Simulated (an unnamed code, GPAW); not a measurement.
# SnS2 (model structure): second-harmonic generation and kin

Aim: the second-order susceptibility of SnS2 (model structure), which has no centre of inversion. The structure is a model built here, which may or may not match a known phase. The cell is first relaxed with the unnamed code.

Method: DFT, PBE, plane-wave PAW (GPAW data sets), scalar-relativistic, independent-particle second-harmonic generation, in GPAW 26.7.0.

This is a report of a sequence of runs, with most program output left out.

**1. Set-up**

The cell holds 3 atoms: 1 Sn and 2 S. Cell: a = 3.668 Å, b = 3.668 Å, c = 29.711 Å, α = 90.0°, β = 90.0°, γ = 90.0°. All Ge replaced by Sn in a single layer of GeS2. Vacuum lies along c. The height across the vacuum is the one that the program set for its solve, not the one typed.

Coordinates:

```cif
data_structure
_symmetry_space_group_name_H-M 'P 1'
_symmetry_Int_Tables_number 1
_cell_length_a 3.6681
_cell_length_b 3.6681
_cell_length_c 29.7112
_cell_angle_alpha 90.000
_cell_angle_beta 90.000
_cell_angle_gamma 90.000
_cell_volume 399.75
loop_
_atom_site_label
_atom_site_type_symbol
_atom_site_fract_x
_atom_site_fract_y
_atom_site_fract_z
_atom_site_occupancy
Sn1 Sn 0.00000 0.50000 0.31655 1
S2 S 0.00000 0.00000 0.36629 1
S3 S 0.50000 0.50000 0.26681 1
```

**2. Relaxation**

The structure was built or cut out here, so it is relaxed before any spectrum is computed.

This step: DFT, PBE, plane-wave PAW, default files, scalar-relativistic, relaxation (unnamed code).

input.yaml reads:

```yaml
crystal:
  lattice:
    - [3.66805766, 0.0, 0.0]
    - [0.0, 3.66805766, 0.0]
    - [0.0, 0.0, 18.80997154]
  atoms:
    - { symbol: Sn, position: [0.0, 0.5, 0.5] }
    - { symbol: S, position: [0.0, 0.0, 0.57856416] }
    - { symbol: S, position: [0.5, 0.5, 0.42143584] }
  periodic: [true, true, false]
kpoints:
  mp_grid: { grid: [6, 6, 1] }
scf:
  occupations: { method: fermi_dirac, width: 0.05 }
hamiltonian:
  xc: pbe
output:
  forces: true
  stress: true
relax:
  f_tol: 0.02
  max_steps: 50
  cell: {}
```

Command:

```bash
$ dft run input.yaml --threads 1 --pin off --max-ram 4096MiB --backend cpu --events-out ev --progress --plain --runs-dir out
```

Run time: 28 s. Hardware: 1 thread of Arm Neoverse V1, shared host; peak memory 0.47 GiB.

With the open boundary the program solves in a cell lengthened to 29.7 Å along the normal; volumes below are of that cell.

Step by step:

```csv
step,energy less that of the first step (eV),largest force component (eV/Å),volume (Å³)
1,0.0000,1.2809,399.75
2,-0.1517,0.2414,411.08
3,-0.1694,0.0299,421.25
4,-0.1707,0.0049,425.47
5*,-0.1719,0.0038,425.47
```

Relaxation steps marked * repeat the geometry before them on a plane-wave basis chosen anew for their cell, so energy and pressure can jump there.

The run keeps the 8 symmetry operations that it works with, so distortions that break them were not tested.

```csv
cell as run,before,after,change
a (Å),3.668,3.784,+3.2 %
b (Å),3.668,3.784,+3.2 %
```

The atoms that moved most (Å, along periodic axes as changes of fractional coordinates times the final cell, across vacuum about the mean position):

```csv
atom,dx,dy,dz,length
S2,0.000,0.000,0.061,0.061
S3,0.000,0.000,-0.061,0.061
```

The relaxed structure:

```cif
data_structure
_symmetry_space_group_name_H-M 'P 1'
_symmetry_Int_Tables_number 1
_cell_length_a 3.7842
_cell_length_b 3.7842
_cell_length_c 29.7112
_cell_angle_alpha 90.000
_cell_angle_beta 90.000
_cell_angle_gamma 90.000
_cell_volume 425.47
loop_
_atom_site_label
_atom_site_type_symbol
_atom_site_fract_x
_atom_site_fract_y
_atom_site_fract_z
_atom_site_occupancy
Sn1 Sn 0.00000 0.50000 0.31655 1
S2 S 0.00000 0.00000 0.36833 1
S3 S 0.50000 0.50000 0.26476 1
```

The relaxation ends with a largest force component of 0.0038 eV/Å.

**3. Ground state**

The self-consistent density comes first; it also tells whether there is a gap, which decides the occupations and the need for a Drude term.

This step: DFT, PBE, plane-wave PAW (GPAW data sets), scalar-relativistic, ground state (GPAW 26.7.0).

The cell differs from the one that the last finished run ended in (c 29.711 → 18.810 Å).

gs.py reads:

```python
from ase import Atoms
from ase.dft.bandgap import bandgap
from gpaw import GPAW, PW, FermiDirac

atoms = Atoms(['Sn', 'S', 'S'],
              cell=[[3.784189341600, 0.000000000000, 0.000000000000],
                    [0.000000000000, 3.784189341600, 0.000000000000],
                    [0.000000000000, 0.000000000000, 18.809971540000]],
              scaled_positions=[[0.000000000000, 0.500000000000, 0.500000000000],
                                [1.000000000000, 0.000000000000, 0.581797227200],
                                [0.500000000000, 0.500000000000, 0.418202772800]],
              pbc=[True, True, False])
atoms.calc = GPAW(mode=PW(500), xc='PBE', kpts={'size': (6, 6, 1), 'gamma': True},
                  occupations=FermiDirac(0.05), maxiter=150, txt='gs.txt')
print('energy (eV)', atoms.get_potential_energy())
print('Fermi level (eV)', atoms.calc.get_fermi_level())
print('valence electrons', atoms.calc.get_number_of_electrons())
print('gap (eV)', bandgap(atoms.calc, output=None)[0])
print('direct gap (eV)', bandgap(atoms.calc, direct=True, output=None)[0])
atoms.calc.write('gs.gpw')
```

Command:

```bash
$ OMP_NUM_THREADS=1 python gs.py
```

Read-outs, printed or worked out from the files:

- energy: -13.15 eV
- Fermi energy: -2.555 eV
- gap on the k-mesh: 1.429 eV
- direct gap on the mesh: 1.700 eV
- electrons: 26

There is a gap, 1.43 eV on this mesh (points off the mesh can give less).

**4. Momentum matrix elements**

Second-order sums need momentum matrix elements between all pairs of bands on a mesh that isn't folded by the point group.

This step: DFT, PBE, plane-wave PAW (GPAW data sets), scalar-relativistic, bands at fixed density, momentum matrix elements (GPAW 26.7.0).

nlo.py reads:

```python
from ase.dft.bandgap import bandgap
from gpaw import GPAW, FermiDirac
from gpaw.nlopt.matrixel import make_nlodata

calc = GPAW('gs.gpw').fixed_density(kpts={'size': (13, 13, 1), 'gamma': True}, nbands=35, convergence={'bands': 29},
                                    occupations=FermiDirac(0.001), symmetry={'point_group': False, 'time_reversal': True}, txt='nlo.txt')
print('gap (eV)', bandgap(calc, output=None)[0])
print('direct gap (eV)', bandgap(calc, direct=True, output=None)[0])
print('top band over the Fermi level (eV)', min(calc.get_eigenvalues(kpt=k)[28] for k in range(len(calc.get_ibz_k_points()))) - calc.get_fermi_level())
calc.write('nlo.gpw', mode='all')
make_nlodata('nlo.gpw', ni=1, nf=29).write('mml.npz')
```

Command:

```bash
$ OMP_NUM_THREADS=1 python nlo.py
```

**5. Second-harmonic generation**

χ(2) couples two photons to one and vanishes in a crystal with a centre of inversion.

This step: DFT, PBE, plane-wave PAW (GPAW data sets), scalar-relativistic, independent-particle second-harmonic generation (GPAW 26.7.0).

shg.py reads:

```python
import numpy as np
from gpaw.mpi import world
from gpaw.nlopt.basic import NLOData
from gpaw.nlopt.shg import get_shg

nlodata = NLOData.load('mml.npz', comm=world)
w = np.linspace(0.05, 6, 121)
for pol in ['xxz', 'zxx']:
    x = get_shg(nlodata, freqs=w, eta=0.05, pol=pol, eshift=0, gauge='lg', out_name=f'shg_{pol}.npy')
    np.savetxt(f'shg_{pol}.txt', np.c_[w, x[1].real * 1e12, x[1].imag * 1e12], fmt='%.5g', header='eV, Re and Im chi(2) in pm/V')
```

Command:

```bash
$ OMP_NUM_THREADS=1 python shg.py
```

Read-outs, printed or worked out from the files:

* largest chi(2) component at low energy: 37.71 nm pm/V
* largest chi(2) at a resonance: 672.1 nm pm/V

|χ(2)(−2ω;ω,ω)| against pump photon energy; values in nm pm/V:

```csv
pump photon energy (eV),xxz,zxx
0.2,38.3,33.3
0.4,40.3,33.7
0.6,43.8,33.7
0.8,49.0,29.7
1.0,78.4,66.4
1.2,63.8,165
1.4,97.9,223
1.6,159,298
1.8,317,227
2.0,582,187
2.2,240,299
2.4,128,92.7
2.6,168,98.1
2.8,265,253
3.0,266,290
3.2,287,232
3.4,108,278
3.6,144,368
3.8,46.7,265
4.0,45.4,483
4.2,62.3,123
4.4,73.6,162
4.6,202,27.2
4.8,259,71.8
5.0,145,61.6
5.2,16.7,37.1
5.4,176,35.4
5.6,178,56.6
5.8,81.2,42.4
6.0,66.0,47.1
```

**6. What came out**

| Item | Value |
| --- | --- |
| largest chi(2) component at low energy (second-harmonic generation, xxz) | 37.7 nm pm/V |

In words: The largest component at low energy is 37.7 nm pm/V; the highest resonance of the components run reaches 672 nm pm/V on the program's fine grid, a height that hangs on mesh and broadening. Heights and fine structure depend on the k-mesh and the broadening typed. These are independent-particle sums without local fields or excitons, and a gap that is too small makes χ(2) too large. The scripts print values over the cell's volume; the tables give them times the cell height, 1.88 nm. Besides steps told in other documents, this task had 1 run with a known fault of program or setting; those not told in a step above aren't shown.

[Machine, clock and banner lines and Python warnings are left out of the logs.]

[Logs are printed without paths, hosts, clocks, repeated set-up lines and the standing remarks that a program may print on its own settings, such as how far it seeks lower states.]

[Hosts, paths, dates, database ids (printed as entryN), source tags and the programs' standing remarks are cut or masked in the printed files.]
